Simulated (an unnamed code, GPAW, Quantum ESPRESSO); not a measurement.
# CaS: valence-band photoemission, part 2 of 10

What would valence photoemission of CaS look like, and what sets its shape?

unnamed code, Quantum ESPRESSO 7.5 and GPAW 26.7.0; DFT, PBE, plane-wave PAW, default files, scalar-relativistic (the session's first sound run).

So far. Step 2 (The base run): At this level the gap is 2.35 eV on the path.

The database entry behind the starting cell differs from later determinations by our own check (0.1 to 0.3 % short, probably kX units), so it need not match the best structure at ambient conditions.

## (3) With PBEsol

This step: DFT, PBEsol, plane-wave PAW, default files, scalar-relativistic (unnamed code).

The run is repeated with PBEsol on the same cell, to see how much the levels hang on the functional.

Contents of input.yaml:

```yaml
crystal:
  lattice:
    - [0.0, 2.843, 2.843]
    - [2.843, 0.0, 2.843]
    - [2.843, 2.843, 0.0]
  atoms:
    - { symbol: Ca, position: [0.0, 0.0, 0.0] }
    - { symbol: S, position: [0.5, 0.5, 0.5] }
kpoints:
  mp_grid: { grid: [8, 8, 8] }
  band_path:
    path:
      - [[0.0, 0.0, 0.0], [0.5, 0.0, 0.5], [0.625, 0.25, 0.625]]
      - [[0.375, 0.375, 0.75], [0.0, 0.0, 0.0], [0.5, 0.5, 0.5], [0.5, 0.25, 0.75], [0.5, 0.0, 0.5]]
    npoints: 15
scf:
  occupations: { method: fermi_dirac, width: 0.02 }
  n_extra_bands: 8
hamiltonian:
  xc: pbesol
  pseudopotentials: { kind: paw }
output:
  forces: true
  stress: true
  dos:
    projected: true
    de: 0.05
    e_range: [-28, 12]
    nscf_kmesh: { grid: [14, 14, 14] }
  fatbands: true
```

Command:

```
$ dft run input.yaml --threads 4 --pin off --max-ram 12288MiB --backend cpu --events-out ev --progress --plain --runs-dir out
```

Numbers of over 12 decimals in the logs are rounded to 6 here.

Output:

```text
[...]
Crystal: 2 atoms, lattice volume = 45.958 Å³
Basis set: ecut = 420 eV, 893 PW (Γ), exchange–correlation on 54×54×54 points (8 copies of the dense FFT grid, shifted against one another)
Bands: 16, of which v1, the nominal top of the filled ones, is band 8 counted from 1 (7 counted from 0)
Symmetry: 48 space group operations
[...]
k-points: 29 of 512
[...]
SCF iter   1: F=—  HF=-2683.051435 eV  |F-HF|=—  |Δ(HF+E_count)|=         —  Δρ=4.12e-3  dr2=1.27e-2  ethr=1.77e-3  ⟨swp⟩=7.1  Hψ=3050  notcnv=0  defer=1
[...]
SCF iter   6: F=-2683.047228 eV  HF=-2683.047228 eV  |F-HF|=1.49e-9  |Δ(HF+E_count)|=   4.68e-9  Δρ=2.26e-6  dr2=2.43e-9  ethr=4.32e-10  ⟨swp⟩=6.8  Hψ=2292  notcnv=0
SCF 1 converged in 6 iterations: F = -2683.047228 eV  dr2 = 2.43e-9
[...]
NSCF: frozen V_eff on 92 k-points
[...]
SCF converged after 6 iterations
Free energy (F): -2683.047228 eV
[...]
Internal energy: -2683.047228 eV  (E = F + TS)
E sigma→0 (E₀):  -2683.047228 eV
Fermi energy:    7.049200 eV
[...]
--- Stress (GPa, compression-positive) ---
       -1.630379      -0.000000      -0.000000
        0.000000      -1.630379       0.000000
        0.000000       0.000000      -1.630379
  P = ⅓ Tr σ = -1.6304 GPa (-16.304 kbar)
--- Band table (eV; the first three rows and the last of 29) ---
  k-point 0: bands = [... 4 lower, -5.4042, 5.9352, 5.9352, 5.9352, 9.9382, 10.0213, 10.0213, 10.0213, ... 4 higher]
  k-point 1: bands = [... 4 lower, -5.2933, 5.2510, 5.7041, 5.7041, 9.9960, 10.2548, 10.2548, 10.7430, ... 4 higher]
  k-point 2: bands = [... 4 lower, -5.0116, 4.0599, 5.2513, 5.2513, 10.1093, 10.8462, 10.8462, 12.0934, ... 4 higher]
  k-point 28: bands = [... 4 lower, -4.6420, 4.1054, 4.1054, 4.3503, 10.6892, 10.6892, 11.8784, 12.3591, ... 4 higher]
```

The job ended after 1.2 s (4 threads of Intel Xeon Platinum 8375C at 2.90GHz (Ice Lake), shared host; peak memory 0.53 GiB; 4 s of CPU time).

Numbers from this step:

```yaml
free_energy: -2683.0472 eV
fermi_energy: 7.049 eV
pressure: -1.630 GPa
gap_on_the_k_mesh: 2.228 eV
share_of_occupied_states_in_no_projected_shell: 0.0203 of the occupied states in the window
gap_on_the_path: 2.228 eV
least_direct_gap_on_the_path: 3.052 eV
```

The electronic bands at the labelled points (eV, zero at the valence-band maximum; v1 is the highest filled band, c1 the lowest empty one):

```csv
point,v4,v3,v2,v1,c1,c2,c3,c4
Γ,-11.34,0.00,0.00,0.00,4.00,4.09,4.09,4.09
0.47 of the way,-10.95,-1.91,-0.51,-0.51,3.09,5.00,5.07,5.71
X,-10.70,-2.33,-0.82,-0.82,2.23,5.58,5.90,6.78
0.47 of the way,-10.67,-2.28,-1.17,-0.89,2.60,5.82,6.24,6.68
U,-10.59,-2.09,-1.92,-1.04,3.58,6.28,6.39,6.42
jump to K,-10.59,-2.09,-1.92,-1.04,3.58,6.28,6.39,6.42
0.47 of the way,-10.78,-2.26,-1.01,-0.97,4.64,5.00,5.26,5.97
Γ,-11.34,0.00,0.00,0.00,4.00,4.09,4.09,4.09
0.53 of the way,-10.90,-2.02,-0.74,-0.74,4.21,5.01,5.01,6.31
L,-10.50,-3.17,-1.18,-1.18,5.05,6.03,6.18,6.18
0.53 of the way,-10.54,-2.64,-1.57,-1.20,4.88,5.17,6.46,6.71
W,-10.58,-1.83,-1.83,-1.58,4.75,4.75,5.94,6.42
0.47 of the way,-10.63,-2.19,-1.27,-1.27,3.15,5.80,6.22,6.56
X,-10.70,-2.33,-0.82,-0.82,2.23,5.58,5.90,6.78
```

Of the projections kept (Ca s, S s, S p, not projected), the largest for each band there; the rest of the weight can lie on other orbitals:

```csv
point,v4,v3,v2,v1,c1,c2,c3,c4
Γ,S s 0.62,S p 0.99,S p 0.99,S p 0.99,Ca s 0.62,not projected 1.00,not projected 1.00,not projected 1.00
X,S s 0.94,S p 0.95,S p 0.97,S p 0.97,not projected 1.00,not projected 1.00,Ca s 0.89,not projected 0.99
U,S s 0.98,S p 0.94,S p 0.86,S p 0.95,not projected 0.97,not projected 0.98,not projected 0.77,not projected 1.00
K,S s 0.98,S p 0.94,S p 0.86,S p 0.95,not projected 0.97,not projected 0.98,not projected 0.77,not projected 1.00
Γ,S s 0.62,S p 0.99,S p 0.99,S p 0.99,Ca s 0.62,not projected 1.00,not projected 1.00,not projected 1.00
L,S s 0.98,S p 0.73,S p 0.92,S p 0.92,not projected 1.00,not projected 0.89,not projected 0.99,not projected 0.99
```

The electronic bands as a text plot (rows in eV, shown from -8.0 to 4.7 only):

```
    4.4 | ++++             +    ++++++  ++++ +++           +
    3.9 |++++             +        ++++++++++               +
    3.4 |    +           +                                   +
    2.9 |     +++      ++                                     +
    2.3 |        ++++++                                        ++
    1.8 |
    1.3 |
    0.7 |
    0.2 |*                            **
   -0.3 |******                   **********
   -0.8 |  **  ************    *** **     * ****              ***
   -1.4 |    *         **  *****  *        *    **************
   -1.9 |     **         ****    *          *           *****
   -2.4 |       *********  ******            **       ***    ****
   -3.0 |                                      *******
   -3.5 |
   -4.0 |
   -4.6 |
   -5.1 |
   -5.6 |
   -6.1 |
   -6.7 |
   -7.2 |
   -7.7 |
         Γ           X  U|K            Γ         L        W     X
```

Maxima picked by a test of local sharpness, so broad peaks and shoulders can be missing; peaks within 0.45 eV of a curve's cut are left out. Valence peaks, by row:

```csv
photon energy (eV),binding energy (eV),height (% of the maximum within 13 eV),main shell,its share (%)
21.2,2.335,44.1,S 3p,93.99
21.2,1.135,100,S 3p,91.3
150,20.14,246.8,Ca 3p,99.5
150,10.64,49.03,S 3s,97.36
150,2.385,46.04,S 3p,92.75
150,1.135,100,S 3p,94.12
1487,20.14,228.2,Ca 3p,99.48
1487,10.64,100,S 3s,98.22
1487,2.385,21.72,S 3p,80.97
1487,1.135,39.75,S 3p,97.52
5415,20.14,69.8,Ca 3p,98.66
5415,10.64,100,S 3s,98.25
5415,2.385,8.458,S 3p,47.89
5415,1.135,9.66,S 3p,92.41
5950,20.14,63.55,Ca 3p,98.54
5950,10.64,100,S 3s,98.24
5950,2.385,8.063,S 3p,44.98
5950,1.135,8.724,S 3p,91.63
```

Spectra as before, but with a recipe of its own (widths, and in some runs the light), which changes peak heights and what is resolved: Gaussian 0.45 eV, Lorentzian 0.05 eV plus 0.03 times the binding energy, linear light, analyser at 10°, Fermi edge at 20 K; some photon energies differ too.

The two runs compared:

```csv
quantity,this run,base run,difference
gap on the path (eV),2.228,2.3518,-0.124
least direct gap on the path (eV),3.0523,3.161,-0.109
gap on the k-mesh (eV),2.2280,2.3518,-0.124
```

The two runs differ clearly in the gap on the k-mesh: 2.23 eV against 2.35 eV.

At this level the gap is 2.23 eV on the path.

## (4) With LDA

This step: DFT, LDA, plane-wave PAW, default files, scalar-relativistic (unnamed code).

The run is repeated with LDA on the same cell, to see how much the levels hang on the functional.

input.yaml, as its differences from that of step 3:

```diff
@@ -19,3 +19,3 @@
 hamiltonian:
-  xc: pbesol
+  xc: lda
   pseudopotentials: { kind: paw }
```

Output:

```text
[...]
Crystal: 2 atoms, lattice volume = 45.958 Å³
Basis set: ecut = 420 eV, 893 PW (Γ)
Bands: 16, of which v1, the nominal top of the filled ones, is band 8 counted from 1 (7 counted from 0)
Symmetry: 48 space group operations
[...]
k-points: 29 of 512
[...]
SCF iter   1: F=—  HF=-2646.668542 eV  |F-HF|=—  |Δ(HF+E_count)|=         —  Δρ=5.74e-3  dr2=1.55e-2  ethr=1.77e-3  ⟨swp⟩=7.2  Hψ=3062  notcnv=0  defer=1
[...]
SCF iter   6: F=-2646.663669 eV  HF=-2646.663669 eV  |F-HF|=2.89e-9  |Δ(HF+E_count)|=   9.67e-9  Δρ=2.65e-6  dr2=4.01e-9  ethr=3.02e-10  ⟨swp⟩=6.0  Hψ=2233  notcnv=0
SCF 1 converged in 6 iterations: F = -2646.663669 eV  dr2 = 4.01e-9
[...]
SCF converged after 6 iterations
Free energy (F): -2646.663669 eV
[...]
Internal energy: -2646.663669 eV  (E = F + TS)
E sigma→0 (E₀):  -2646.663669 eV
Fermi energy:    6.858991 eV
[...]
--- Stress (GPa, compression-positive) ---
       -3.840510      -0.000000      -0.000000
       -0.000000      -3.840510       0.000000
        0.000000       0.000000      -3.840510
  P = ⅓ Tr σ = -3.8405 GPa (-38.405 kbar)
--- Band table (eV; the first three rows and the last of 29) ---
  k-point 0: bands = [... 4 lower, -5.5303, 5.7889, 5.7889, 5.7889, 9.6918, 9.7543, 9.7543, 9.7543, ... 4 higher]
  k-point 1: bands = [... 4 lower, -5.4187, 5.0948, 5.5525, 5.5525, 9.7400, 9.9866, 9.9866, 10.5010, ... 4 higher]
  k-point 2: bands = [... 4 lower, -5.1350, 3.8961, 5.0926, 5.0926, 9.8691, 10.5735, 10.5735, 11.8436, ... 4 higher]
  k-point 28: bands = [... 4 lower, -4.7657, 3.9560, 3.9560, 4.1868, 10.4386, 10.4386, 11.6110, 12.0857, ... 4 higher]
```

Wall time 1.2 s (4 threads); peak memory 0.52 GiB.

Numbers from this step:

```
free energy                                    : -2646.6637 eV
Fermi energy                                   : 6.859 eV
pressure                                       : -3.841 GPa
gap on the k-mesh                              : 2.140 eV
share of occupied states in no projected shell : 0.0209 of the occupied states in the window
gap on the path                                : 2.140 eV
least direct gap on the path                   : 2.965 eV
```

Electronic bands along the path, in eV, zero at the valence-band maximum; v1 is the highest filled band, c1 the lowest empty one:

```csv
point,v4,v3,v2,v1,c1,c2,c3,c4
Γ,-11.32,0.00,0.00,0.00,3.90,3.96,3.96,3.96
0.47 of the way,-10.93,-1.92,-0.51,-0.51,2.99,4.89,4.96,5.57
X,-10.68,-2.33,-0.82,-0.82,2.14,5.47,5.78,6.64
0.47 of the way,-10.65,-2.28,-1.18,-0.89,2.51,5.70,6.11,6.53
U,-10.57,-2.09,-1.93,-1.05,3.48,6.15,6.27,6.27
jump to K,-10.57,-2.09,-1.93,-1.05,3.48,6.15,6.27,6.27
0.47 of the way,-10.75,-2.28,-1.02,-0.98,4.55,4.86,5.15,5.84
Γ,-11.32,0.00,0.00,0.00,3.90,3.96,3.96,3.96
0.53 of the way,-10.88,-2.04,-0.76,-0.76,4.12,4.88,4.88,6.21
L,-10.48,-3.19,-1.20,-1.20,5.02,5.90,6.03,6.03
0.53 of the way,-10.52,-2.65,-1.58,-1.21,4.78,5.06,6.31,6.59
W,-10.55,-1.83,-1.83,-1.60,4.65,4.65,5.82,6.30
0.47 of the way,-10.61,-2.19,-1.28,-1.28,3.06,5.68,6.08,6.44
X,-10.68,-2.33,-0.82,-0.82,2.14,5.47,5.78,6.64
```

Of the projections kept (Ca s, S s, S p, not projected), the largest for each band there; the rest of the weight can lie on other orbitals:

```csv
point,v4,v3,v2,v1,c1,c2,c3,c4
Γ,S s 0.62,S p 0.99,S p 0.99,S p 0.99,Ca s 0.62,not projected 1.00,not projected 1.00,not projected 1.00
X,S s 0.94,S p 0.95,S p 0.97,S p 0.97,not projected 1.00,not projected 1.00,Ca s 0.89,not projected 1.00
U,S s 0.98,S p 0.94,S p 0.86,S p 0.95,not projected 0.97,not projected 0.98,not projected 0.77,not projected 1.00
K,S s 0.98,S p 0.94,S p 0.86,S p 0.95,not projected 0.97,not projected 0.98,not projected 0.77,not projected 1.00
Γ,S s 0.62,S p 0.99,S p 0.99,S p 0.99,Ca s 0.62,not projected 1.00,not projected 1.00,not projected 1.00
L,S s 0.98,S p 0.73,S p 0.92,S p 0.92,not projected 1.00,not projected 0.89,not projected 0.99,not projected 0.99
```

The electronic bands as a text plot (rows in eV, shown from -8.0 to 4.6 only):

```
    4.3 | ++++             +    ++++++  ++++ ++            +
    3.8 |++++             +        ++++++++++               +
    3.3 |    +           +                                   +
    2.8 |     +++      ++                                     +
    2.2 |        ++++++                                        ++
    1.7 |
    1.2 |
    0.7 |
    0.1 |**                          ****
   -0.4 | ******                 *****  *****
   -0.9 |  **   ****************** **     *  ****             ***
   -1.4 |    *         **    ***  *        *     *************
   -2.0 |     **         ****    *          *           ******
   -2.5 |       *********  ******            **       ***     ***
   -3.0 |                                      *******
   -3.5 |
   -4.1 |
   -4.6 |
   -5.1 |
   -5.6 |
   -6.2 |
   -6.7 |
   -7.2 |
   -7.7 |
         Γ           X  U|K            Γ         L        W     X
```

The two runs compared:

```csv
quantity,this run,base run,difference
gap on the path (eV),2.1403,2.3518,-0.212
least direct gap on the path (eV),2.965,3.161,-0.196
gap on the k-mesh (eV),2.1403,2.3518,-0.212
```

The two runs differ clearly in the gap on the k-mesh: 2.14 eV against 2.35 eV.

At this level the gap is 2.14 eV on the path.

## (5) A coarser DOS mesh

This step: DFT, PBE, plane-wave PAW, default files, scalar-relativistic (unnamed code).

A coarser mesh is cheaper; this run shows what it does to the DOS.

input.yaml, the sections that differ from step 4:

```yaml
kpoints:
  mp_grid: { grid: [8, 8, 8] }
hamiltonian:
  xc: pbe
  pseudopotentials: { kind: paw }
output:
  forces: true
  stress: true
  dos:
    projected: true
    de: 0.05
    e_range: [-28, 12]
    nscf_kmesh: { grid: [4, 4, 4] }
# crystal, scf: as in step 4
```

Output:

```text
[...]
Crystal: 2 atoms, lattice volume = 45.958 Å³
Basis set: ecut = 420 eV, 893 PW (Γ), exchange–correlation on 54×54×54 points (8 copies of the dense FFT grid, shifted against one another)
Bands: 16, of which v1, the nominal top of the filled ones, is band 8 counted from 1 (7 counted from 0)
Symmetry: 48 space group operations
[...]
k-points: 29 of 512
[...]
SCF iter   1: F=—  HF=-2723.260515 eV  |F-HF|=—  |Δ(HF+E_count)|=         —  Δρ=3.37e-4  dr2=2.43e-5  ethr=1.77e-3  ⟨swp⟩=7.3  Hψ=3069  notcnv=0  defer=1
[...]
SCF iter   6: F=-2723.260535 eV  HF=-2723.260535 eV  |F-HF|=5.70e-8  |Δ(HF+E_count)|=   1.05e-7  Δρ=9.03e-6  dr2=6.84e-8  ethr=6.25e-10  ⟨swp⟩=6.7  Hψ=2228  notcnv=0
SCF 1 converged in 6 iterations: F = -2723.260535 eV  dr2 = 6.84e-8
[...]
SCF converged after 6 iterations
Free energy (F): -2723.260535 eV
[...]
Internal energy: -2723.260535 eV  (E = F + TS)
E sigma→0 (E₀):  -2723.260535 eV
Fermi energy:    7.193712 eV
[...]
--- Stress (GPa, compression-positive) ---
        0.795378       0.000000       0.000000
       -0.000000       0.795378       0.000000
        0.000000      -0.000000       0.795378
  P = ⅓ Tr σ = 0.7954 GPa (7.954 kbar)
--- Band table (eV; the first three rows and the last of 29) ---
  k-point 0: bands = [... 4 lower, -5.3175, 6.0178, 6.0178, 6.0178, 10.1815, 10.1815, 10.1815, 10.2021, ... 4 higher]
  k-point 1: bands = [... 4 lower, -5.2091, 5.3566, 5.7918, 5.7918, 10.1804, 10.4106, 10.4106, 10.9703, ... 4 higher]
  k-point 2: bands = [... 4 lower, -4.9339, 4.1894, 5.3469, 5.3469, 10.3070, 10.9919, 10.9919, 12.2031, ... 4 higher]
  k-point 28: bands = [... 4 lower, -4.5725, 4.2301, 4.2301, 4.4634, 10.8474, 10.8474, 12.0245, 12.4591, ... 4 higher]
```

Run time: 0.48 s. Hardware: 4 threads; peak memory 0.53 GiB; 1.4 s of CPU time.

Numbers from this step:

* free energy: -2723.2605 eV
* Fermi energy: 7.194 eV
* pressure: 0.7954 GPa
* gap on the k-mesh: 2.352 eV
* share of occupied states in no projected shell: 0.0193 of the occupied states in the window

Simulated valence spectra by photon energy, shown to 13 eV, since a deeper line would dwarf them at some energies; the 100 % can be that line's tail at the edge; this run's widths, added to any smearing of the DOS itself: Gaussian 0.35 eV, Lorentzian 0.2 eV plus 0.03 an eV of depth. Table of intensity by binding energy, zero at the valence-band maximum; values in % of the maximum within 13 eV:

```csv
binding energy (eV),21.2 eV,100 eV,1486.7 eV,2150 eV,9251.7 eV
-1.0,1.14,1.25,0.836,0.636,0.240
-0.5,2.03,2.16,1.36,1.02,0.352
0.0,5.86,6.03,3.56,2.62,0.794
0.5,32.2,32.5,18.3,13.3,3.66
1.0,96.8,96.8,54.0,39.2,10.7
1.5,65.3,65.6,37.1,27.1,7.95
2.0,37.4,38.9,24.5,18.6,7.48
2.5,39.1,40.9,26.4,20.2,8.57
3.0,8.04,8.54,5.67,4.38,1.93
3.5,2.25,2.51,1.80,1.41,0.649
4.0,1.17,1.41,1.13,0.910,0.461
4.5,0.747,0.994,0.908,0.747,0.418
5.0,0.524,0.790,0.825,0.695,0.424
5.5,0.390,0.685,0.812,0.700,0.461
6.0,0.302,0.636,0.850,0.748,0.525
6.5,0.242,0.627,0.934,0.838,0.623
7.0,0.198,0.654,1.08,0.982,0.770
7.5,0.165,0.724,1.30,1.21,0.994
8.0,0.140,0.857,1.67,1.58,1.36
8.5,0.120,1.11,2.32,2.22,2.00
9.0,0.105,1.62,3.63,3.52,3.29
9.5,0.0916,2.92,6.92,6.81,6.57
10.0,-,8.06,19.9,19.8,19.5
10.5,-,33.7,84.7,84.6,84.6
11.0,-,24.5,61.5,61.4,61.4
11.5,-,6.33,15.5,15.3,15.0
12.0,-,2.68,6.19,6.02,5.63
12.5,-,1.71,3.68,3.49,3.03
```

Maxima picked by a test of local sharpness, so broad peaks and shoulders can be missing; peaks within 0.45 eV of a curve's cut are left out. Valence peaks, by row:

```csv
photon energy (eV),binding energy (eV),height (% of the maximum within 13 eV),main shell,its share (%)
21.2,2.274,49.2,S 3p,89.54
21.2,1.074,100,S 3p,85.44
100,20.22,185.2,Ca 3p,99.42
100,10.67,39.79,S 3s,96.37
100,2.274,51.44,S 3p,90.9
100,1.074,100,S 3p,90.69
1487,20.22,289.3,Ca 3p,99.56
1487,10.67,100,S 3s,97.8
1487,2.274,32.84,S 3p,85.77
1487,1.074,55.77,S 3p,97.96
2150,20.22,227.3,Ca 3p,99.49
2150,10.67,100,S 3s,97.88
2150,2.274,25.1,S 3p,81.33
2150,1.074,40.51,S 3p,97.71
9252,20.22,77.63,Ca 3p,98.81
9252,10.67,100,S 3s,97.9
9252,2.324,10.42,S 3p,51.25
9252,1.124,11.15,S 3p,93.04
```

Spectra as before, but with a recipe of its own (widths, and in some runs the light), which changes peak heights and what is resolved: Gaussian 0.35 eV, Lorentzian 0.2 eV plus 0.03 times the binding energy, unpolarised light, analyser at 54.7°, Fermi edge at 300 K; some photon energies differ too.

(Continued in part 3 of 10.)

[Logs are printed without paths, hosts, clocks, repeated set-up lines and the standing remarks that a program may print on its own settings, such as how far it seeks lower states.]

[Hosts, paths, dates, database ids (printed as entryN), source tags and the programs' standing remarks are cut or masked in the printed files.]

[Maps of the electrostatic potential energy from the unnamed code leave out the sawtooth potential of an applied field or a dipole correction, so their vacuum need not be flat; work functions include it.]

[Peak lists hold at most the 14 tallest peaks of each spectrum; further lines can be left out.]
